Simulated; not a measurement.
# LaAl4: spectral function in the small cell's zone, part 3 of 3

Wanted: the spectral function A(k,E) of LaAl4 along the parent's path. Spin–orbit coupling is left out of the bands unless a step names it.

DFT, LDA+U, plane-wave PAW, default files, scalar-relativistic (the session's first sound run).

So far. Step 2 (Effective bands): At the Fermi level the DOS is 7.95 states/eV a cell, and on the broadened curves Al 3p holds 39 % of the total there. Step 3 (The averaged parent cell): At the Fermi level the DOS is 2.69 states/eV a cell, and on the broadened curves Al 3p holds 39 % of the total there.

## (4) With PBEsol

This step: DFT, PBEsol+U, plane-wave PAW, default files, scalar-relativistic.

System of this step: LaAl4. It takes space group Imm2 (No. 44, orthorhombic). Conventional cell: a = 4.375 Å, b = 13.117 Å, c = 11.138 Å, α = 90.00°, β = 90.00°, γ = 90.00°. Nearest to La lie 16 Al at 3.34 to 3.60 Å. La has 16 Al at 3.33 to 3.67 Å nearest. Al has 8 Al at 2.64 to 3.16 Å and 4 La at 3.49 to 3.54 Å nearest. Nearest to Al lie 5 Al at 2.57 to 2.66 Å and 4 La at 3.33 to 3.36 Å. Nearest to Al lie 5 Al at 2.57 to 2.66 Å and 4 La at 3.34 to 3.36 Å. Nearest to Al lie 8 Al at 2.65 to 3.09 Å and 4 La at 3.53 to 3.60 Å. Farther neighbours are not listed.

The run is repeated with PBEsol on the same cell, to see how much the levels hang on the functional.

input.yaml

```yaml
crystal:
  lattice:
    - [-2.187609, 6.558703, 5.568945]
    - [2.187609, -6.558703, 5.568945]
    - [2.187609, 6.558703, -5.568945]
  atoms:
    - { symbol: La, position: [0.336198, 0.003613, 0.332585] }
    - { symbol: La, position: [0.671028, 0.003613, 0.667415] }
    - { symbol: La, position: [0.990374, 0.990374, 0.0] }
    - { symbol: Al, position: [0.573941, 0.7473575, 0.8265835] }
    - { symbol: Al, position: [0.920774, 0.7473575, 0.1734165] }
    - { symbol: Al, position: [0.272309, 0.611011, 0.661298] }
    - { symbol: Al, position: [0.949713, 0.611011, 0.338702] }
    - { symbol: Al, position: [0.051147, 0.380486, 0.670661] }
    - { symbol: Al, position: [0.709825, 0.380486, 0.329339] }
    - { symbol: Al, position: [0.086598, 0.247322, 0.839276] }
    - { symbol: Al, position: [0.408046, 0.247322, 0.160724] }
    - { symbol: Al, position: [0.25449, 0.75449, 0.5] }
    - { symbol: Al, position: [0.751835, 0.251835, 0.5] }
    - { symbol: Al, position: [0.621308, 0.621308, 0.0] }
    - { symbol: Al, position: [0.391414, 0.391414, 0.0] }
kpoints:
  mp_grid: { grid: [8, 8, 8] }
scf:
  occupations: { method: fermi_dirac, width: 0.05 }
  n_extra_bands: 17
hamiltonian:
  xc: pbesol
  pseudopotentials: { kind: paw }
  hubbard: [{ species: La, l: f, u_eff: 6 }]
output:
  forces: true
  stress: true
  eigenstates:
    kpoints:
      - [0.0, 0.0, 0.0]
      - [0.03569186, -0.03569186, 0.07141736]
      - [0.07138371, -0.07138371, 0.14283471]
      - [0.10707557, -0.10707557, 0.21425207]
      - [0.14276743, -0.14276743, 0.28566943]
      - [0.17845929, -0.17845929, 0.35708679]
      # [... 46 more points ...]
      - [0.31492612, -0.31492613, -0.31492612]
      - [0.288487, -0.288487, -0.288487]
    e_range: [-9.0, 4.0]
    unfold: { supercell_matrix: [[2, 0, 1], [-1, 1, -1], [1, 0, 2]] }
```

The run is started by

```console
$ dft run input.yaml --threads 4 --pin off --max-ram 10240MiB --backend cpu --events-out ev --progress --plain --runs-dir out
```

Numbers of over 12 decimals in the logs are rounded to 6 here.

The log of the run:

```text
[...]
Crystal: 15 atoms, lattice volume = 319.610 Å³
Basis set: ecut = 420 eV, 6221 PW (Γ), FFT grids on a1, a2+a3, a3, exchange–correlation on 120×60×120 points (8 copies of the dense FFT grid, shifted against one another)
Bands: 52, of which v1, the nominal top of the filled ones, is band 35 counted from 1 (34 counted from 0)
Symmetry: 4 space group operations
[...]
k-points: 95 of 512 (time reversal used)
[...]
SCF iter   1: F=—  HF=-24783.334225 eV  |F-HF|=—  |Δ(HF+E_count)|=         —  Δρ=2.34e-2  dr2=2.68e0  ethr=3.10e-3  ⟨swp⟩=7.8  Hψ=26652  notcnv=0  defer=53
[...]
SCF iter   7: F=-24782.370726 eV  HF=-24782.370726 eV  |F-HF|=1.80e-8  |Δ(HF+E_count)|=   1.42e-7  Δρ=3.24e-6  dr2=5.36e-8  ethr=1.45e-10  ⟨swp⟩=16.9  Hψ=28766  notcnv=0
SCF 1 converged in 7 iterations: F = -24782.370726 eV  dr2 = 5.36e-8
[...]
SCF converged after 7 iterations
Free energy (F): -24782.370726 eV
[...]
Internal energy: -24782.311022 eV  (E = F + TS)
E sigma→0 (E₀):  -24782.340874 eV
Entropy (-TS):   -0.059704 eV (-3.980 meV/atom)
Fermi energy:    8.674300 eV
[...]
--- Forces (eV/Å), atoms counted from 1 ---
  atom   1  La     0.00000000     0.01755566    -0.08316135
  atom   2  La     0.00000000    -0.01755566    -0.08316135
  atom   3  La     0.00000000     0.00000000     0.16258616
  atom   4  Al     0.00000000     0.07220682    -0.00650410
  atom   5  Al     0.00000000    -0.07220682    -0.00650410
  atom   6  Al     0.00000000     0.06980703    -0.07582013
  atom   7  Al     0.00000000    -0.06980703    -0.07582013
  atom   8  Al     0.00000000    -0.04405657     0.11953176
  atom   9  Al     0.00000000     0.04405657     0.11953176
  atom  10  Al     0.00000000    -0.05189909     0.03280788
  atom  11  Al     0.00000000     0.05189909     0.03280788
  atom  12  Al     0.00000000     0.00000000    -0.05039361
  atom  13  Al     0.00000000     0.00000000     0.01066917
  atom  14  Al     0.00000000     0.00000000    -0.11639109
  atom  15  Al     0.00000000     0.00000000     0.01982029
  max |Σ_I F_I| component: 9.59e-7 eV/Å
--- Stress (GPa, compression-positive) ---
       -1.653548       0.000000       0.000000
        0.000000      -1.519029       0.000000
        0.000000       0.000000      -0.305551
  P = ⅓ Tr σ = -1.1594 GPa (-11.594 kbar)
--- Band table (eV; the first three rows and the last of 95) ---
  k-point 0: bands = [... 31 lower, 7.9048, 7.9193, 9.0182, 9.0948, 9.1414, 9.1501, 9.2257, 9.2821, ... 13 higher]
  k-point 1: bands = [... 31 lower, 8.1285, 8.2572, 8.2991, 8.3444, 8.6376, 8.8741, 9.1391, 9.1938, ... 13 higher]
  k-point 2: bands = [... 31 lower, 7.2551, 7.5061, 8.5035, 8.7916, 8.8879, 8.9854, 9.1129, 9.3131, ... 13 higher]
  k-point 94: bands = [... 31 lower, 7.4510, 8.1276, 8.5519, 8.5609, 8.8032, 8.8106, 9.6992, 9.7062, ... 13 higher]
Occupation matrices written to <dir>
```

Run time: 48 s. Hardware: 4 threads of AMD EPYC 9R14 (Zen 4), shared host; peak memory 3 GiB; 3.2 min of CPU time.

This step gave:

| Item | Value |
| --- | --- |
| free energy | -24782.3707 eV |
| energy at zero smearing | -24782.3409 eV |
| smearing term TS | 0.05970 eV |
| Fermi energy | 8.674 eV |
| symmetry operations | 4 |
| pressure | -1.159 GPa |

A(k,E), total over k along the path and E. Zero: Fermi level.

Ten even steps from '_' (0.0 eV⁻¹) to '@' (5.4 eV⁻¹), each cell a mean:
```
..::++**====..____..::....==++######++++....==**==::..____::
__..::--++--::::::::__::....::..__..==::______::--..--------
::::::++==..__..::====::::==::____::::__::::::::++##--::::__
____--++..==--====....--==----..::--..____..____::==****--::
--==--....__====..________..--==++--::--::::..__::__..**@@%%
++....__..::..__..__________..--..____--****####++====--::::
__::______________::::::::::......::----____::==::----____--
__::________________________--++==----::......__....::--::..
++::::____________________..==::::____..==--____::::::==--..
__..--++--::::::::..__..::----::==++--::..::::..::::--::==++
==::::--++++------==++==::==______..::----++**@@%%++::....::
::..______..::____..::====__________....::..::..__..________
__....________::::..____..::____..::::..____..______..______
____::::________________....--==::__..::__..__________..____
++++====--::__________::__::......::....==..__________..____
____..::==++++==--..::::::____________::....____________::::
__________..--==++##++..____________::______..______________
____________________..::__________::__________..____________
____________..::::::::----..____::____________....__..::::::
____________::__________::==++==________________..::..____..
__________::__________________..::______________________..::
______..::________________________::______________....::..__
```
Columns: k along the path (Å⁻¹) from 0 to 3.96; rows upwards: E (eV) from -8.7 to 3.25.

Peaks of A(k,E) at the labelled points: for each region the eleven nearest the zero at most, each over 6 % of that point's highest, and the highest may be left out; weight and spread sum the levels within three half widths or 0.3 eV, so near peaks share levels. Peaks of the spectral function, the first 40 of 58 rows:

```csv
point,weight on,E (eV),A (1/eV),weight near the peak,rms spread of levels (eV)
Γ,total,-4.76,4.78,1.972,0.077
Γ,total,-4.64,4.778,1.972,0.077
Γ,total,-2.64,7.835,1.98,0.009
Γ,total,-1.46,7.423,1.993,0.028
Γ,total,0.42,6.748,2.92,0.111
Γ,total,1.72,4,1.006,0.031
Γ,total,3.3,3.806,0.951,0
X,total,-5.8,4.286,0.991,0
X,total,-5.44,6.584,1.982,0.039
X,total,-3.56,3.943,0.988,0
X,total,-2.62,3.695,0.997,0.046
X,total,-2.12,3.919,1.009,0.035
X,total,0.62,3.446,1.01,0.096
X,total,0.86,1.571,1.204,0.152
X,total,1.16,3.779,1.052,0.068
X,total,1.54,3.729,0.868,0
X,total,1.88,0.725,0.089,0.005
X,total,2.36,3.938,0.99,0.031
P,total,-6.76,4.007,0.991,0
P,total,-5.64,9.456,2.973,0.049
P,total,-3.22,3.996,0.988,0
P,total,-2.34,7.706,1.993,0.022
P,total,-0.52,3.819,0.983,0.015
P,total,1.78,4.26,1.823,0.103
P,total,1.92,3.686,1.998,0.134
P,total,2.92,3.749,1.018,0.047
N,total,-4.04,4.298,1.985,0.13
N,total,-1.84,4.015,0.99,0
N,total,-1.1,4.384,1.945,0.131
N,total,-0.84,4.462,2.934,0.227
N,total,-0.54,4.375,1.945,0.146
N,total,0.26,4.012,0.991,0.057
N,total,0.92,7.871,1.959,0.002
N,total,2.46,0.684,0.101,0.004
N,total,2.94,7.271,1.842,0.017
N,total,3.26,4.587,1.993,0.16
M,total,-2.6,4.491,1.989,0.148
M,total,-2.3,7.99,2.971,0.144
M,total,-1.22,4.072,0.989,0.005
M,total,-0.54,4.073,0.977,0
```

Forces of up to 0.16 eV/Å remain, so this geometry is not at rest at this level.

## (5) What came out

```yaml
least_gap_of_the_main_run_on_its_meshes_and_path: under 0.05 eV or none
weight_of_the_stored_levels_near_the_edges_6_ev_each_way_at_most_held_by_levels_of_under_half_a_state: 8 %, in 7.8 levels a point
strongest_listed_peak_within_13_ev_of_the_zero_at_1486p7_ev: 0.1 eV binding, mostly La 5d
strongest_listed_peak_within_13_ev_of_the_zero_at_21p2_ev: 0.1 eV binding, mostly La 5d
```

What this shows: In LaAl4, 84 % of the unfolded weight of the stored levels near the edges (6 eV each way at most) lies in levels of weight 0.8 or more, which follow one band of the small cell, and 8 % in levels under 0.5; close or degenerate levels can share a band's weight without a visible splitting, and the cell has no clear gap on its mesh. At 21.2 eV the valence spectrum has its highest listed peaks within 10.8 eV at 0.1 eV (La 5d), 0.8 eV (La 5d), 1.8 eV (La 5d), 4.4 eV (La 5d) and 6.7 eV (La 5d). At 1486.7 eV the valence spectrum has its highest listed peaks within 13 eV at 0.1 eV (La 5d), 1.9 eV (La 5d), 2.5 eV (La 5d), 5.0 eV (Al 3s) and 6.7 eV (Al 3s), and the deeper La 5p line at 16.9 eV is higher still (without the spin–orbit splitting that a measurement shows). The shell named is the one with most of the intensity, cross sections included, not always the one with most states there. The structure comes from a computed Materials Project entry, not from a measurement. Spin–orbit coupling is left out, which matters for the heavy atoms here. The small cell is a construct: the lattice that results if the sites told apart by the superstructure are taken as alike. No such crystal need exist. Point labels of the unfolded spectra are those of the small cell's ideal zone; band tables of other cells use their own zones, and a strained cell shifts the points a little. In an ordered cell, fractional weights come from the new period, which folds the small cell's bands onto each other and mixes them.

[Logs are printed without paths, hosts, clocks, repeated set-up lines and the standing remarks that a program may print on its own settings, such as how far it seeks lower states.]

[Hosts, paths, dates, database ids (printed as entryN), source tags and the programs' standing remarks are cut or masked in the printed files.]

[Maps of the electrostatic potential energy from the program leave out the sawtooth potential of an applied field or a dipole correction, so their vacuum need not be flat; work functions include it.]
